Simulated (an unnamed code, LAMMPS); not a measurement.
**How settings change the result for ionic liquid triethylsulfonium TFSI- with water at 300 K (120 atoms)**

Aim: see how far forces, energy, pressure and gap of ionic liquid triethylsulfonium TFSI- with water at 300 K (120 atoms) move when the settings change, and what each change costs. A setting counts as converged where the r.m.s. difference of forces stays under 1 % of the r.m.s. force.

Program: the unnamed code. Level of theory: Kohn-Sham DFT, PBE+D4, PAW (set soft_2), plane waves. Results are calculated unless marked as measured.

## 1. Starting point

The cell holds 120 atoms: 24 C, 9 S, 51 H, 3 N, 15 O and 18 F. Cell: a = 11.279 Å, b = 11.279 Å, c = 11.279 Å, α = 90.0°, β = 90.0°, γ = 90.0°. 3 triethylsulfonium, 3 TFSI-, 3 H2O placed at random, at 1.45 g/cm³; overlaps pushed apart, then 10 ps at 700 K with MMFF94 bonds, angles, torsions, charges and radii (Halgren, J. Comput. Chem. 17, 490 (1996)) in harmonic and 12-6 forms; SPC/E water (Berendsen, Grigera and Straatsma, J. Phys. Chem. 91, 6269 (1987)); charges of ions scaled by 0.8. Snapshot after 30 ps at 300 K and fixed volume.

What the set-up can't give: The network of contacts between molecules at the start is that of the classical potential that made the cell, and needn't be the one that DFT or experiment would give. The density was typed from a rule of thumb and may lie off the real one at this temperature. Only the Γ point is sampled in the main run, in a cell whose shortest periodic width is 11 Å.

## 2. The classical run that made the cell

A classical potential supplies the starting structure, since it reaches far longer times than DFT.

This step: classical MD, MMFF94 bonds, angles, torsions, charges and radii (Halgren, J. Comput. Chem. 17, 490 (1996)) in harmonic and 12-6 forms; SPC/E water (Berendsen, Grigera and Straatsma, J. Phys. Chem. 91, 6269 (1987)); charges of ions scaled by 0.8 (LAMMPS 22 Jul 2025 - Update 4).

in.lmp reads:

```
# ionic liquid triethylsulfonium TFSI- with water
units real
atom_style full
boundary p p p
bond_style harmonic
angle_style harmonic
dihedral_style opls
improper_style harmonic
special_bonds lj 0 0 0.5 coul 0 0 0.75
read_data data.lmp
neigh_modify delay 0 every 1 check yes one 4000
comm_modify cutoff 12.0
timestep 0.5
thermo_style custom step time temp pe press density
thermo_modify norm yes
# push overlapping molecules apart
pair_style soft 2.6
pair_coeff * * 0.0
variable a equal ramp(1,60)
fix ad all adapt 1 pair soft a * * v_a
velocity all create 700 449863 mom yes dist gaussian
fix lim all nve/limit 0.03
fix lan all langevin 700 700 50 449864 zero yes
thermo 1000
run 3000 post no
unfix ad
pair_style lj/cut/coul/long 9.0
pair_modify mix arithmetic tail yes
pair_coeff 1 1 0.0678 3.3680   # C
pair_coeff 2 2 0.2681 3.6400   # S
pair_coeff 3 3 0.0216 2.5400   # H
pair_coeff 4 4 0.0721 3.5530   # N
pair_coeff 5 5 0.2681 3.4180   # S
pair_coeff 6 6 0.0763 3.0960   # O
# [... 22 lines left out ...]
compute msd all msd com yes
thermo 7500
fix md all nvt temp 300 300 100
run 30000 post no
print "== T300: mean square displacement over the hold $(c_msd[4]:%.2f) A^2"
unfix md
uncompute msd
write_dump all custom T300.dump id type xs ys zs modify sort id
```

Run with:

```sh
lmp -in in.lmp -log none -nocite
```

Numbers of over 12 decimals in the logs are rounded to 6 here.

What it wrote:

```text
LAMMPS (22 Jul 2025 - Update 4)
Reading data file ...
  orthogonal box = (0 0 0) to (11.27934 11.27934 11.27934)
  120 atoms
  orthogonal box = (0 0 0) to (11.27934 11.27934 11.27934)
  111 bonds
  195 angles
  207 dihedrals
WARNING: Bond/angle/dihedral extent > half of periodic box length
   Step          Time           Temp          PotEng         Press         Density
         0   0              700            0.81399584    -8506.0655      1.4489985
      1000   500            653.74827      2.5514048      26000.324      1.4489985
      2000   1000           566.55552      2.413624       28364.894      1.4489985
      3000   1500           596.84798      2.4386517      11940.668      1.4489985
WARNING: Bond/angle/dihedral extent > half of periodic box length
PPPM initialization ...
  G vector (1/distance) = 0.28577639
  grid = 6 6 6
[... 31 lines left out ...]
WARNING: Bond/angle/dihedral extent > half of periodic box length
   Step          Time           Temp          PotEng         Press         Density
[... 4 lines left out ...]
WARNING: Bond/angle/dihedral extent > half of periodic box length
WARNING: Bond/angle/dihedral extent > half of periodic box length
   Step          Time           Temp          PotEng         Press         Density
[... 2 lines left out ...]
     30000   29000          284.2338       2.0630506     -6389.3677      1.4489985
     37500   36500          293.48785      2.1145054     -6721.9419      1.4489985
     45000   44000          273.00017      1.8771696     -1124.9543      1.4489985
     47000   46000          328.28374      1.9002305      866.81082      1.4489985
WARNING: Bond/angle/dihedral extent > half of periodic box length
== T300: mean square displacement over the hold 13.71 A^2
```

The input also reads data.lmp (atoms, bonds and types; not printed here).

## 3. Plane-wave single point

This run is the reference for what follows, at a cutoff of 420 eV.

input.yaml reads:

```yaml
crystal:
  lattice:
    - [11.27934, 0.0, 0.0]
    - [0.0, 11.27934, 0.0]
    - [0.0, 0.0, 11.27934]
  atoms:
    - { symbol: C, position: [0.64809, 0.45762, 0.83482] }
    - { symbol: C, position: [0.57311, 0.45148, 0.72434] }
    - { symbol: S, position: [0.54231, 0.59777, 0.65861] }
    - { symbol: C, position: [0.47049, 0.54738, 0.51969] }
    - { symbol: C, position: [0.40623, 0.42737, 0.51822] }
    - { symbol: C, position: [0.40239, 0.62634, 0.73111] }
    - { symbol: C, position: [0.41941, 0.68694, 0.85514] }
    - { symbol: H, position: [0.67952, 0.36852, 0.86128] }
    - { symbol: H, position: [0.729, 0.50818, 0.82438] }
    - { symbol: H, position: [0.59149, 0.49032, 0.91105] }
    - { symbol: H, position: [0.61621, 0.39426, 0.66002] }
    - { symbol: H, position: [0.49061, 0.41282, 0.75067] }
    - { symbol: H, position: [0.41579, 0.61948, 0.48211] }
    - { symbol: H, position: [0.55329, 0.54002, 0.45864] }
    - { symbol: H, position: [0.46422, 0.36109, 0.47378] }
    - { symbol: H, position: [0.32693, 0.43024, 0.4631] }
    - { symbol: H, position: [0.39126, 0.38446, 0.59916] }
    - { symbol: H, position: [0.35437, 0.68973, 0.6757] }
    - { symbol: H, position: [0.33846, 0.54524, 0.74785] }
    - { symbol: H, position: [0.45009, 0.62441, 0.9156] }
    - { symbol: H, position: [0.33135, 0.71971, 0.87887] }
    - { symbol: H, position: [0.47926, 0.7581, 0.84194] }
    - { symbol: C, position: [0.3099, 0.01778, 0.81901] }
    - { symbol: C, position: [0.37565, 0.07926, 0.71776] }
    - { symbol: S, position: [0.47928, 0.97309, 0.6448] }
    - { symbol: C, position: [0.59789, 0.99007, 0.75589] }
    - { symbol: C, position: [0.6845, 0.89387, 0.7253] }
    - { symbol: C, position: [0.53784, 0.07628, 0.53764] }
    - { symbol: C, position: [0.45115, 0.08961, 0.43834] }
    - { symbol: H, position: [0.3683, 0.00917, 0.89778] }
    - { symbol: H, position: [0.27002, 0.927, 0.79983] }
    - { symbol: H, position: [0.24008, 0.08049, 0.85003] }
    - { symbol: H, position: [0.41909, 0.16392, 0.74157] }
    - { symbol: H, position: [0.30769, 0.10792, 0.6589] }
    - { symbol: H, position: [0.56306, 0.98011, 0.84504] }
    - { symbol: H, position: [0.64612, 0.07588, 0.74881] }
    - { symbol: H, position: [0.70676, 0.88554, 0.62912] }
    - { symbol: H, position: [0.76418, 0.89752, 0.7707] }
    - { symbol: H, position: [0.65376, 0.80586, 0.74957] }
    - { symbol: H, position: [0.53969, 0.1649, 0.57686] }
    - { symbol: H, position: [0.63302, 0.04678, 0.5117] }
    - { symbol: H, position: [0.36434, 0.11496, 0.47347] }
    - { symbol: H, position: [0.44981, 0.00071, 0.40632] }
    - { symbol: H, position: [0.48785, 0.15726, 0.37859] }
    - { symbol: C, position: [0.82664, 0.62457, 0.07463] }
    - { symbol: C, position: [0.75433, 0.66767, 0.18052] }
    - { symbol: S, position: [0.6419, 0.7709, 0.12394] }
    - { symbol: C, position: [0.73792, 0.908, 0.1178] }
    - { symbol: C, position: [0.66065, 0.01613, 0.10385] }
    - { symbol: C, position: [0.5698, 0.78814, 0.26333] }
    - { symbol: C, position: [0.64662, 0.80274, 0.37505] }
    - { symbol: H, position: [0.76252, 0.59098, 0.01415] }
    - { symbol: H, position: [0.86199, 0.69645, 0.02965] }
    - { symbol: H, position: [0.89839, 0.56028, 0.09334] }
    - { symbol: H, position: [0.70395, 0.59406, 0.21463] }
    - { symbol: H, position: [0.81066, 0.70993, 0.24762] }
    - { symbol: H, position: [0.79529, 0.92297, 0.1946] }
    - { symbol: H, position: [0.79683, 0.90068, 0.04562] }
    - { symbol: H, position: [0.62404, 0.04567, 0.19056] }
    - { symbol: H, position: [0.70939, 0.09319, 0.06218] }
    - { symbol: H, position: [0.58607, 0.99584, 0.0499] }
    - { symbol: H, position: [0.52258, 0.8664, 0.25843] }
    - { symbol: H, position: [0.501, 0.71341, 0.26504] }
    - { symbol: H, position: [0.59767, 0.85536, 0.44039] }
    - { symbol: H, position: [0.72331, 0.85641, 0.35035] }
    - { symbol: H, position: [0.67966, 0.72062, 0.41028] }
    - { symbol: "N", position: [0.28997, 0.42174, 0.09316] }
    - { symbol: S, position: [0.38531, 0.31925, 0.07299] }
    - { symbol: O, position: [0.44465, 0.31117, 0.95846] }
    - { symbol: O, position: [0.36761, 0.21039, 0.1367] }
    - { symbol: C, position: [0.4938, 0.38387, 0.17533] }
    - { symbol: F, position: [0.44677, 0.44212, 0.26919] }
    - { symbol: F, position: [0.56064, 0.46234, 0.11975] }
    - { symbol: F, position: [0.56806, 0.30145, 0.2289] }
    - { symbol: S, position: [0.18206, 0.40624, 0.01288] }
    - { symbol: O, position: [0.1186, 0.51626, 0.98997] }
    - { symbol: O, position: [0.19943, 0.34514, 0.90044] }
    - { symbol: C, position: [0.08451, 0.30615, 0.10032] }
    [... 36 atom lines left out ...]
    - { symbol: O, position: [0.22473, 0.85063, 0.14347] }
    - { symbol: H, position: [0.19774, 0.84998, 0.05902] }
    - { symbol: H, position: [0.15643, 0.87111, 0.19616] }
    - { symbol: O, position: [0.12054, 0.76397, 0.93897] }
    - { symbol: H, position: [0.05145, 0.78909, 0.88941] }
    - { symbol: H, position: [0.1186, 0.67602, 0.94997] }
kpoints:
  mp_grid: { grid: [1, 1, 1] }
hamiltonian:
  xc: pbe
  dispersion: d4
scf:
  occupations: { method: fixed }
output:
  forces: true
  stress: true
  populations: intrinsic
  dos:
    method: { smearing: { sigma: 0.1 } }
    de: 0.1
    projected: { site_lists: { C: [C], F: [F], H: [H], "N": ["N"], O: [O] } }
  eigenvalues: true
  write_density: true
  write_potential: true
  volumetric_format: npy
  elf: true
```

Run with:

```sh
dft run input.yaml --threads 4 --pin off --max-ram 8192MiB --backend cpu --events-out ev --progress --plain --runs-dir out
```

What it wrote:

```text
Engine: dft, aarch64-unknown-linux-gnu
Pseudopotentials: kind: paw
Pseudopotential: C, paw, valence charge 4, recommended cutoff 420 eV (normal), C.paw
Pseudopotential: S, paw, valence charge 6, recommended cutoff 420 eV (normal), S.paw
Pseudopotential: H, paw, valence charge 1, recommended cutoff 420 eV (normal), H.paw
Pseudopotential: N, paw, valence charge 5, recommended cutoff 420 eV (normal), N.paw
Pseudopotential: O, paw, valence charge 6, recommended cutoff 420 eV (normal), O.paw
Pseudopotential: F, paw, valence charge 7, recommended cutoff 420 eV (normal), F.paw
Functional definition: PBE
  parameter kappa = 0.804
  parameter beta = 0.066725
  exchange = pbe_x(kappa = kappa, mu = beta*pi^2/3)
  correlation = pbe_c(beta = beta)
Crystal: 120 atoms, lattice volume = 1434.997 Å³
Basis set: ecut = 420 eV, 28113 PW (Γ), exchange–correlation on 160×160×160 points (8 copies of the dense FFT grid, shifted against one another)
Bands: 336, of which v1, the nominal top of the filled ones, is band 216 counted from 1 (215 counted from 0)
Symmetry: 1 space group operations
Space group: P1 (ITA 1), of the structure as read, at distance tolerance 1.1e-4 Å
k-points: 1
Non-local potential: C, projectors of the file, l = 0: 2, l = 1: 2, l = 2: 1
Non-local potential: S, projectors of the file, l = 0: 2, l = 1: 2, l = 2: 2
Non-local potential: H, projectors of the file, l = 0: 2, l = 1: 1
Non-local potential: N, projectors of the file, l = 0: 2, l = 1: 2, l = 2: 1
Non-local potential: O, projectors of the file, l = 0: 2, l = 1: 2, l = 2: 1
Non-local potential: F, projectors of the file, l = 0: 2, l = 1: 2, l = 2: 1
PAW form: soft (Blöchl's): semilocal exchange-correlation on the pseudo side does not see the compensation charge
PAW one-centre angular grid: C, 110 points (default); XC on 64 Gauss nodes
PAW one-centre angular grid: S, 110 points (default); XC on 64 Gauss nodes
PAW one-centre angular grid: H, 110 points (default); XC on 64 Gauss nodes
PAW one-centre angular grid: N, 110 points (default); XC on 64 Gauss nodes
PAW one-centre angular grid: O, 110 points (default); XC on 64 Gauss nodes
PAW one-centre angular grid: F, 110 points (default); XC on 64 Gauss nodes
Initial density: superposition of atomic densities (neutral atoms: chi_scale 0, normalization atom), corrected by the library's trained network
Initial wavefunctions: pseudopotential atomic-orbital guess
Functional: x = pbe(κ = 0.804, μ = 0.219515), c = pbe(β = 0.066725)
SCF iter   1: F=—  HF=-39150.829088 eV  |F-HF|=—  |Δ(HF+E_count)|=         —  Δρ=6.14e-3  dr2=8.56e-1  ethr=1.77e-3  ⟨swp⟩=4.0  Hψ=1249  notcnv=0  defer=116
preconditioner: auto → Resta (q_TF=auto, 2.234 Å⁻¹)  ε∞=2.6  [insulator: Δε(μ)=3.481 eV  Ē_g=15.205 eV  n_scr=256 (ndim 8)  ℏωp=19.4 eV  f_vac=0.282  ε∞_Penn≈2.6]
SCF iter   2: F=—  HF=-39150.572596 eV  |F-HF|=—  |Δ(HF+E_count)|=   2.56e-1  Δρ=3.06e-3  dr2=1.90e-1  ethr=1.98e-4  ⟨swp⟩=2.0  Hψ=422  notcnv=0  defer=118
SCF iter   3: F=—  HF=-39150.542636 eV  |F-HF|=—  |Δ(HF+E_count)|=   3.00e-2  Δρ=1.51e-3  dr2=5.41e-2  ethr=4.40e-5  ⟨swp⟩=2.0  Hψ=412  notcnv=0  defer=118
SCF iter   4: F=—  HF=-39150.528399 eV  |F-HF|=—  |Δ(HF+E_count)|=   1.42e-2  Δρ=6.30e-4  dr2=8.50e-3  ethr=1.25e-5  ⟨swp⟩=2.0  Hψ=420  notcnv=0  defer=118
SCF iter   5: F=—  HF=-39150.526363 eV  |F-HF|=—  |Δ(HF+E_count)|=   2.04e-3  Δρ=4.19e-4  dr2=2.67e-3  ethr=1.97e-6  ⟨swp⟩=2.0  Hψ=583  notcnv=0  defer=118
SCF iter   6: F=—  HF=-39150.525755 eV  |F-HF|=—  |Δ(HF+E_count)|=   6.08e-4  Δρ=1.27e-4  dr2=2.64e-4  ethr=6.19e-7  ⟨swp⟩=2.0  Hψ=419  notcnv=0  defer=114
SCF iter   7: F=—  HF=-39150.525726 eV  |F-HF|=—  |Δ(HF+E_count)|=   2.91e-5  Δρ=4.47e-5  dr2=3.42e-5  ethr=6.11e-8  ⟨swp⟩=2.0  Hψ=411  notcnv=0  defer=114
SCF iter   8: F=—  HF=-39150.523484 eV  |F-HF|=—  |Δ(HF+E_count)|=   2.24e-3  Δρ=2.73e-5  dr2=9.74e-6  ethr=7.91e-9  ⟨swp⟩=2.0  Hψ=420  notcnv=0  defer=114
SCF iter   9: F=—  HF=-39150.523483 eV  |F-HF|=—  |Δ(HF+E_count)|=   8.91e-7  Δρ=9.59e-6  dr2=1.26e-6  ethr=2.26e-9  ⟨swp⟩=2.0  Hψ=420  notcnv=0  defer=114
SCF iter  10: F=—  HF=-39150.523483 eV  |F-HF|=—  |Δ(HF+E_count)|=   1.05e-7  Δρ=3.63e-6  dr2=1.95e-7  ethr=2.91e-10  ⟨swp⟩=2.0  Hψ=416  notcnv=0  defer=114
SCF iter  11: F=-39150.523483 eV  HF=-39150.523483 eV  |F-HF|=9.82e-9  |Δ(HF+E_count)|=   1.01e-8  Δρ=1.38e-6  dr2=3.01e-8  ethr=2.31e-11  ⟨swp⟩=20.0  Hψ=3133  notcnv=0
SCF 1 converged in 11 iterations: F = -39150.523483 eV  dr2 = 3.01e-8
  greatest PAW one-centre occupation: 0.936 electrons in one spin orbital (limit 2), on the F atom at site 93 (counted from 0), in its partial waves of l = 0
WARN: The input density's exchange-correlation potential varies sharply where the density is thin. Do not read a vacuum level from v_tot or v_xc, or from such a field of the output density. On a cell that repeats whose density bears no net charge and no dipole along the vacuum's axis use v_es (v_loc + v_h of the components); [...]
SCF converged after 11 iterations
Free energy (F): -39150.523483 eV
Harris-Foulkes:  -39150.523483 eV  (|F-HF|=9.82e-9)
Internal energy: -39150.523483 eV  (E = F + TS)
E sigma→0 (E₀):  -39150.523483 eV
Fermi energy:    0.542519 eV
--- Per-component energies (eV) ---
  E_band       = -3777.399429
  E_kinetic    = 10652.187097
  E_local      = -43186.499238  (includes V_loc(G=0)·N_el)
  E_nonlocal   = 3154.840094
  E_hartree    = 16957.371941
  E_xc         = -5202.035809
  E_vxc        = -6280.478501  (∫ρ·V_xc dr)
  E_paw        = -14181.951070  (= ΣΔE_a)
  E_vpaw       = -2032.194219  (= ΣTr[D̂ρ^β])
  E_aug_tail   = 0.004946  (compensation charges beyond the density's cutoff)
  E_ewald      = -7337.404552
  E_disp       = -7.036891  (pairwise vdW)
  E_smearing   = -0.000000  (= −TS)
  E_closure    = 0.000000  (closes the sum)
  Σ components = -39150.523483   (vs F -39150.523483, Δ=0.00e0)
--- Forces (eV/Å), atoms counted from 1 ---
  atom   1  C     -0.44090017     0.15717455     1.36163712
  atom   2  C      1.11730412    -0.09793353     0.43488930
  atom   3  S     -1.94181436    -1.64278297    -0.36952800
  atom   4  C      2.04476614    -0.44067716    -1.82454018
  atom   5  C      1.19367961    -0.21011865    -1.71556827
  atom   6  C     -1.60184121    -0.12654315     2.21814695
  atom   7  C     -1.43045896    -0.19738591    -2.47327074
  atom   8  H     -0.33855833     0.11591506    -0.24733697
  atom   9  H      0.28305257     0.46452842    -0.05727929
  atom  10  H      0.91278649    -0.21147088    -0.76031492
  atom  11  H      0.16615363     0.13096045    -0.67284929
  atom  12  H     -0.96297511    -0.17156370    -0.10085876
  atom  13  H      0.15900719     0.01080563     0.48927179
  atom  14  H     -1.37127198     0.13307381     0.80085524
[...]
atom 119  H      1.10695725    -0.75401477     0.38827204
  atom 120  H     -0.20916397     0.93679707    -0.07650652
  max |Σ_I F_I| component: 5.98e-5 eV/Å
--- Stress (GPa, compression-positive) ---
        2.268217       0.153279       0.313930
        0.153278       0.563340      -0.057659
        0.313931      -0.057659       2.338268
  P = ⅓ Tr σ = 1.7233 GPa (17.233 kbar)
--- Band table (eV) ---
  k-point 0: bands = ["-27.7039", "-27.5039", "-27.3454", "-27.0164", [... 320 levels ...], "10.5506", "10.5986", "10.6490", "10.7125", "10.7531", "10.7801", "10.8216", "10.8742", "10.8889", "10.9875", "11.0357", "11.0604"]
--- intrinsic populations: 120 sites ---
  site symbol       q [e]
     0      C      4.5183
     1      C      4.4172
     2      S      5.2667
[...]
119      H      0.6131
  spilling = 0.000000 (of n_electrons = 432.000000)
```

The job ended after 23 s (4 threads of Arm Neoverse V2, shared host; peak memory 1.8 GiB).

The column dr2 measures how far the density is from self-consistency, as an energy; F and HF (Harris–Foulkes) agree once it is small.

The program notes that the exchange-correlation potential is rough where the density is thin.

Numbers from this run:

```yaml
free_energy: -39150.5235 eV
free_energy_per_atom: -326.2544 eV/atom
scf_cycles: 11
pressure: 1.723 GPa
r_m_s_force_component: 0.9968 eV/Å
longest_force: 4.994 eV/Å
fermi_energy: 0.5425 eV
spacing_of_highest_filled_and_lowest_empty_level: 2.595 eV
```

The r.m.s. force component of 1.00 eV/Å and the pressure of 1.7 GPa set the scale for the differences below.

(Continued in part 2 of 4.)

[Logs are printed without paths, hosts, clocks, repeated set-up lines and the standing remarks that a program may print on its own settings, such as how far it seeks lower states.]

[Hosts, paths, dates, database ids (printed as entryN), source tags and the programs' standing remarks are cut or masked in the printed files.]

[The MMFF94 radii named for the starting cell were scaled by 0.96; in molecules described by MMFF94, hydrogen bound to N, O or S took a small fixed 12-6 site in their place.]
